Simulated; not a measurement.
### Electron–phonon scattering in ScOs2 (P6_3/mmc)

It takes space group P6_3/mmc (No. 194, hexagonal). Conventional cell: a = 5.146 Å, b = 5.146 Å, c = 8.515 Å, α = 90.00°, β = 90.00°, γ = 120.00°. Sc has 12 Os at 3.01 to 3.05 Å and 4 Sc at 3.13 to 3.18 Å nearest. Nearest to Os lie 6 Os at 2.48 to 2.67 Å and 6 Sc at 3.01 to 3.05 Å. Os has 6 Os at 2.63 Å and 6 Sc at 3.02 Å nearest. Farther neighbours are not listed.

```xyz
12
Lattice="5.1457 0.0000 0.0000 -2.5729 4.4563 0.0000 0.0000 0.0000 8.5152" Properties=species:S:1:pos:R:3 pbc="T T T"
Sc    0.0000    2.9709    3.6926
Sc    2.5729    1.4854    4.8226
Sc    2.5729    1.4854    7.9502
Sc    0.0000    2.9709    0.5650
Os    0.0000    1.5393    6.3864
Os   -1.2398    3.6867    6.3864
Os    1.3331    0.7697    2.1288
Os    2.5729    2.9170    2.1288
Os    1.2398    3.6867    6.3864
Os    0.0000    0.0000    0.0000
Os    3.8126    0.7697    2.1288
Os    0.0000    0.0000    4.2576
```

| Item | Value |
| --- | --- |
| method | DFT PBEsol, scalar-relativistic, plane waves, PAW; PAW set soft_1 |
| program | unnamed code |
| settings of one run | cutoff 420 eV, 6×6×3 k-mesh, Methfessel-Paxton occupations, smearing width 0.2 eV, 8×8×8 scattering mesh, 3×3×1 q-mesh, PAW set soft 1 |
| cost | 6 runs, 29 min in all on 8 threads of Arm Neoverse V2, shared host (the runs of this entry) |
| notes | The q mesh has one point along an axis, so branches along it are rough. No spin–orbit coupling, which matters for Os. At 800 K the mean free path from ρℓ/ρ falls to about 0.56 nm in the direction where it is shortest, a few atomic spacings, where real metals begin to saturate below the Boltzmann values. By the run’s own test, which takes the component that moves most, the resistivity at 300 K moves by 6 % between its two finest scattering meshes, so it is not converged. In the run quoted no mode is imaginary at the wavevectors of the 3×3×1 mesh; wavevectors off that mesh are interpolated. The q mesh has a single point along one axis, so the branches along it come from the interpolation and are rough. Only scattering by harmonic phonons counts; impurities, grain boundaries and thermal expansion are left out. |
| run | PBEsol, q 3×3×1, k 6×6×3, scattering 8×8×8 |
| coupling constant λ | 0.890 |
| log mean phonon energy ħω_log | 13.6 meV |
| states at the Fermi level | 5.56 states/eV/spin/cell |
| resistivity at 300 K | 112, 112, 37.5 μΩ cm (xx, yy, zz) |
| Drude plasma energy | 3, 3, 5.26 eV (xx, yy, zz) |
| resistivity times mean free path | 20.3, 20.3, 5.85 × 10⁻¹⁶ Ω m² (xx, yy, zz) |
| Hall coefficient at 300 K | 12, 12, 11 (field along x, y, z) × 10⁻¹¹ m³/C |
| change between its two finest scattering meshes | λ 153 %, resistivity at 300 K 6 % |
| time of that run | 20 min |

On the last rung that gave a resistivity at the base settings (q 3×3×1, k 6×6×3, scattering 8×8×8), ScOs2 (P6_3/mmc) has λ = 0.89 and a phonon-limited resistivity of 87.1 μΩ cm at 300 K. The Sommerfeld coefficient follows from γ = (π²/3) k_B² N(E_F)(1 + λ) with both spins counted, 12.4 with the factor and 6.55 without (mJ/(mol K²), run with q 3×3×1, k 6×6×3, scattering 8×8×8).

[Logs are printed without paths, hosts, clocks, repeated set-up lines and the standing remarks that a program may print on its own settings, such as how far it seeks lower states.]

[Hosts, paths, dates, database ids (printed as entryN), source tags and the programs' standing remarks are cut or masked in the printed files.]
